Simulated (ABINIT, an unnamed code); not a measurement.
# InP (F-43m): G0W0 with ABINIT, start to end, part 3 of 3

How does a plane-wave GW calculation on InP (F-43m) run from the first input to the gap?

ABINIT 10.8.3.22 (patched build); PBE and many-body steps on it, plane waves. Known limits of the many-body steps: not at the basis limit; exchange with frozen shells missing; mesh may overstate the screening; no spin-orbit coupling; coarse k mesh.

So far. Step 3 (Bands along the symmetry lines): The gap is 0.709 eV, as in the run before at this level. Step 4 (Empty states on the mesh, 4×4×4 mesh, 98 bands): On this mesh the gap is 0.709 eV.

The database entry behind the starting cell differs from later determinations by our own check (0.1 to 0.3 % short, probably kX units), so it need not match the best structure at ambient conditions.

### 5. Screening, 4×4×4 mesh, 90 bands, screening to 176.9 eV

The RPA dielectric matrix is built and inverted for each q.

This step: RPA screening on PBE, plane waves, norm-conserving pseudopotentials.

File run.abi:

```
acell 3*1.0 Angstrom
rprim 
  -0.000000000000 2.930500000000 2.930500000000
  2.930500000000 -0.000000000000 2.930500000000
  2.930500000000 2.930500000000 -0.000000000000
ntypat 2
znucl 49 15
natom 2
typat 1 2
xred 
  0.000000000000 0.000000000000 0.000000000000
  0.250000000000 0.250000000000 0.250000000000
pp_dirpath "pseudos"
pseudos "In.upf, P.upf"
ecut 31
ngkpt 4 4 4
nshiftk 1
shiftk 0 0 0
kptopt 1
chksymbreak 0
istwfk *1
occopt 1
irdwfk 1
optdriver 3
nband 90
ecuteps 6.5
inclvkb 2
awtr 1
symchi 1
indata_prefix "in"
outdata_prefix "out"
tmpdata_prefix "tmp"
```

On the command line:

```console
> abinit run.abi > log
```

Numbers of over 12 decimals in the logs are rounded to 6 here.

The program printed:

```text
.Version 10.8.3.22 of ABINIT. v10.8.2 released Aug 2026.

 Symmetries : space group F-4 3 m (#216); Bravais cF (face-center cubic)
[... echo of the input left out ...]
== DATASET  1 ==================================================================
-   mpi_nproc: 1, omp_nthreads: -1 (-1 if OMP is not activated)

--- !DatasetInfo
iteration_state: {dtset: 1, }
dimensions: {natom: 2, nkpt: 8, mband: 90, nsppol: 1, nspinor: 1, nspden: 1, mpw: 2826, }
cutoff_energies: {ecut:  31.0, pawecutdg:  -1.0, }
electrons: {nelect:   1.80000000E+01, charge:   0.00000000E+00, occopt:   1.00000000E+00, tsmear:   1.00000000E-02, }

 SCREENING: Calculation of the susceptibility and dielectric matrices

 Based on a program developped by R.W. Godby, V. Olevano, G. Onida, and L. Reining.
 Incorporated in ABINIT by V. Olevano, G.-M. Rignanese, and M. Torrent.
.Using double precision arithmetic ; gwpc =  8

[... cell and pseudopotentials left out ...]
--------------------------------------------------------------------------------

 ==== K-mesh for the wavefunctions ====
 Number of points in the irreducible wedge :     8
[... list of points left out ...]
 Together with 24 symmetry operations and time-reversal symmetry
 yields    64 points in the full Brillouin Zone.

 ==== Q-mesh for the screening function ====
 Number of points in the irreducible wedge :     8
[... list of points left out ...]
 Together with 24 symmetry operations and time-reversal symmetry
 yields    64 points in the full Brillouin Zone.

 setmesh: FFT mesh size selected  =    30x   30x   30
          total number of points  =        27000

 vcoul_init : cutoff-mode = AUXILIARY_FUNCTION
 q-points for optical limit:   1
     1)      0.000010    0.000020    0.000030

- screening: taking advantage of time-reversal symmetry
- Maximum band index for partially occupied states nbvw = 9
- Remaining bands to be divided among processors   nbcw = 81
- Number of bands treated by each node ~81

 Number of electrons calculated from density =   18.0000; Expected =   18.0000
 average of density, n =  0.052993
 r_s =    1.6516
 omega_plasma =   22.2058 [eV]

 calculating chi0 at frequencies [eV] :
  1    0.000000E+00    0.000000E+00
  2    0.000000E+00    2.220578E+01

--------------------------------------------------------------------------------
  q-point number  1        q = ( 0.000000, 0.000000, 0.000000) [r.l.u.]
--------------------------------------------------------------------------------
[... chi0 elements left out ...]
 For q-point:  0.000010 0.000020 0.000030
  dielectric constant =  43.1315
  dielectric constant without local fields =  45.5714

  Average fulfillment of the sum rule on Im[epsilon] for q-point    1 :     78.54  [%]
[... wings left out ...]
  q-point number  2        q = ( 0.250000, 0.000000, 0.000000) [r.l.u.]
--------------------------------------------------------------------------------
[... chi0 elements left out ...]
  Average fulfillment of the sum rule on Im[epsilon] for q-point    2 :    102.83  [%]

 [... 6 further q-points ...]
```

This step gave:

| Item | Value |
| --- | --- |
| ε∞ with local fields, on this mesh, along the program's q direction | 43.13 |
| the same without local fields | 45.57 |
| plasma frequency | 22.21 eV |
| plane waves in the screening matrix | 283 |

Local fields lower ε∞ by 5 %. On a Γ-centred mesh this coarse the value itself is usually too large, while a short band sum pulls it down.

### 6. Self-energy, 4×4×4 mesh, 90 bands, screening to 176.9 eV

The self-energy is evaluated for the states that the input lists, and the levels follow from it, in one-shot runs by the linearised quasiparticle equation.

This step: G0W0 on PBE, plane waves, norm-conserving pseudopotentials.

Changes to run.abi since step 5:

```diff
@@ -23,8 +23,15 @@
 irdwfk 1
-optdriver 3
+optdriver 4
 nband 90
+gwcalctyp 0
+ecutsigx 31
+symsigma 1
+nkptgw 1
+kptgw 
+  0.0000000000 0.0000000000 0.0000000000
+bdgw 
+  7 13
 ecuteps 6.5
-inclvkb 2
-awtr 1
-symchi 1
+irdscr 1
+ppmodel 1
 indata_prefix "in"
```

On the command line:

```console
> abinit run.abi > log
```

The program printed:

```text
.Version 10.8.3.22 of ABINIT. v10.8.2 released Aug 2026.

 Symmetries : space group F-4 3 m (#216); Bravais cF (face-center cubic)
[... echo of the input left out ...]
== DATASET  1 ==================================================================
-   mpi_nproc: 1, omp_nthreads: -1 (-1 if OMP is not activated)

--- !DatasetInfo
iteration_state: {dtset: 1, }
dimensions: {natom: 2, nkpt: 8, mband: 90, nsppol: 1, nspinor: 1, nspden: 1, mpw: 2826, }
cutoff_energies: {ecut:  31.0, pawecutdg:  -1.0, }
electrons: {nelect:   1.80000000E+01, charge:   0.00000000E+00, occopt:   1.00000000E+00, tsmear:   1.00000000E-02, }

 SIGMA: Calculation of the GW corrections

 Based on a program developped by R.W. Godby, V. Olevano, G. Onida, and L. Reining.
 Incorporated in ABINIT by V. Olevano, G.-M. Rignanese, and M. Torrent.
.Using double precision arithmetic ; gwpc =  8

[... cell and pseudopotentials left out ...]
--------------------------------------------------------------------------------

 ==== K-mesh for the wavefunctions ====
 Number of points in the irreducible wedge :     8
[... list of points left out ...]
 Together with 24 symmetry operations and time-reversal symmetry
 yields    64 points in the full Brillouin Zone.

 ==== Q-mesh for screening function ====
 Number of points in the irreducible wedge :     8
[... list of points left out ...]
 Together with 24 symmetry operations and time-reversal symmetry
 yields    64 points in the full Brillouin Zone.

 vcoul_init : cutoff-mode = AUXILIARY_FUNCTION
 q-points for optical limit:   1
     1)      0.000010    0.000020    0.000030
 setmesh: FFT mesh size selected  =    40x   40x   40
          total number of points  =        64000

 Number of electrons calculated from density =   18.0000; Expected =   18.0000
 average of density, n =  0.052993
 r_s =    1.6516
 omega_plasma =   22.2058 [eV]

 === KS Band Gaps ===
  >>>> For spin  1
   Minimum direct gap =   0.7094 [eV], located at k-point      :   0.0000  0.0000  0.0000
   Fundamental gap    =   0.7094 [eV], Top of valence bands at :   0.0000  0.0000  0.0000
                                       Bottom of conduction at :   0.0000  0.0000  0.0000
 SIGMA fundamental parameters:
 PLASMON POLE MODEL  1
 number of plane-waves for SigmaX                 2741
 number of plane-waves for SigmaC and W            283
 number of plane-waves for wavefunctions          2741
 number of bands                                    90
 number of independent spin polarizations            1
 number of spinorial components                      1
 number of k-points in IBZ                           8
 number of q-points in IBZ                           8
 number of symmetry operations                      24
 number of k-points in BZ                           64
 number of q-points in BZ                           64
 number of frequencies for dSigma/dE                 9
 frequency step for dSigma/dE [eV]                0.25
 number of omega for Sigma on real axis              0
 max omega for Sigma on real axis  [eV]           0.00
 zcut for avoiding poles [eV]                     0.10

 EPSILON^-1 parameters (SCR file):
 dimension of the eps^-1 matrix on file            283
 dimension of the eps^-1 matrix used               283
 number of plane-waves for wavefunctions          2741
 number of bands                                    90
 number of q-points in IBZ                           8
 number of frequencies                               2
 number of real frequencies                          1
 number of imag frequencies                          1

 matrix elements of self-energy operator (all in [eV])

 Perturbative Calculation

--- !SelfEnergy_ee
iteration_state: {dtset: 1, }
kpoint     : [   0.000,    0.000,    0.000, ]
spin       : 1
KS_gap     :    0.709
QP_gap     :    1.002
Delta_QP_KS:    0.293
data: !SigmaeeData |
     Band     E0 <VxcDFT>   SigX SigC(E0)      Z dSigC/dE  Sig(E)    E-E0       E
        7   4.474 -12.528 -14.199   1.305   0.772  -0.295 -12.811  -0.283   4.191
        8   4.474 -12.528 -14.199   1.305   0.772  -0.295 -12.811  -0.283   4.191
        9   4.474 -12.528 -14.199   1.305   0.772  -0.295 -12.811  -0.283   4.191
       10   5.183 -11.291  -7.493  -3.784   0.786  -0.273 -11.281   0.010   5.193
       11   8.562 -10.216  -6.368  -3.927   0.789  -0.267 -10.278  -0.062   8.499
       12   8.562 -10.216  -6.368  -3.927   0.789  -0.267 -10.278  -0.062   8.499
       13   8.562 -10.216  -6.368  -3.927   0.789  -0.267 -10.278  -0.062   8.499

== END DATASET(S) ==============================================================
================================================================================

 -outvars: echo values of variables after computation  --------
           etotal      0.0000000000E+00
            nband          90
             nkpt           8
          spgroup         216
 [... the other variables as echoed above ...]

 Calculation completed.
```

This step gave:

```
G0W0 gap on the points computed              : 1.002 eV
starting gap on the mesh                     : 0.7094 eV
k of the valence top                         : 0, 0, 0
k of the conduction bottom                   : 0, 0, 0
Z at the valence top                         : 0.772
Z at the conduction bottom                   : 0.786
least direct G0W0 gap on the computed points : 1.002 eV
```

The gap on the mesh goes from 0.71 eV to 1.00 eV, a correction of +0.29 eV.

Limits: finite bands, cutoff and mesh; exchange with frozen shells missing; no spin-orbit coupling; coarse k mesh. v1 is the top filled band, c1 the lowest empty one. The levels before and after the correction (eV, zero at the valence-band top of each column):

|  | conduction bottom | valence top |
| --- | --- | --- |
| Kohn-Sham | 0.71 | 0.00 |
| G0W0 | 1.00 | 0.00 |

|  | level | energy (eV) |
| --- | --- | --- |
| Kohn-Sham | Γ v3-v1 | 0.000 |
| Kohn-Sham | Γ c1 | 0.709 |
| Kohn-Sham | Γ c2-c4 | 4.088 |
| G0W0 | Γ v3-v1 | 0.000 |
| G0W0 | Γ c1 | 1.002 |
| G0W0 | Γ c2-c4 | 4.308 |

### 8. Outcome

```json
{
 "PBE gap": "0.71 eV, direct",
 "G0W0 gap on the mesh": "1.00 eV",
 "GW settings": "4×4×4 mesh, 90 bands, screening to 176.9 eV, Godby-Needs plasmon pole",
 "known limits": "not at the basis limit; exchange with frozen shells missing; mesh may overstate the screening; no spin-orbit coupling; coarse k mesh"
}
```

What this shows: G0W0 moves the gap on the mesh from 0.71 eV to 1.00 eV (+0.29 eV), with Z of 0.77 and 0.79 at the edges. Local fields lower the RPA ε∞ on this mesh from 45.57 to 43.13; a Γ-centred mesh this coarse tends to raise both, most where the direct gap is narrow, while a short band sum lowers them. Only 1 of the mesh's irreducible points was corrected, so a valley elsewhere could overtake. Bands and cutoff are finite, so the gap is not at the basis limit. The miss can reach some tenths of an eV and take either sign; the mesh is an error of its own. In the G0W0 run levels were corrected at 1 k point alone, so a gap called «on the mesh» is the least over those, and an edge elsewhere would be missed. The 4×4×4 mesh is coarse for this cell, which bears on the long-range parts of exchange and screening. The norm-conserving file of at least one element keeps a d shell over frozen s and p shells of the same row. Exchange with those shells is missing from the self-energy, an error of 0.3 to 0.9 eV in cases checked, whose sign depends on which edge lies on those atoms. The RPA ε∞ on this mesh reaches over 25; with a narrow direct gap a coarse mesh can overstate it, and the correction is then too small. The many-body steps are scalar-relativistic: spin-orbit coupling is not in them.

[Paths, hosts, dates, memory and timing lines, banners, echoed tables and standing remarks are left out of the program output.]

[Logs are printed without paths, hosts, clocks, repeated set-up lines and the standing remarks that a program may print on its own settings, such as how far it seeks lower states.]

[Runs of the session that timed out or met a known fault of the program may be left out.]

[Hosts, paths, dates, database ids (printed as entryN), source tags and the programs' standing remarks are cut or masked in the printed files.]

[G0W0 gaps are taken among the corrected bands and points alone; a level outside them can change the order at an edge.]

[Where the unnamed code stands beside ABINIT at settings called matched, ABINIT's density can come from a denser mesh and the files from another edition; pairs whose starting gaps differed by over 0.03 eV were left out, so agreement reads better than it is.]
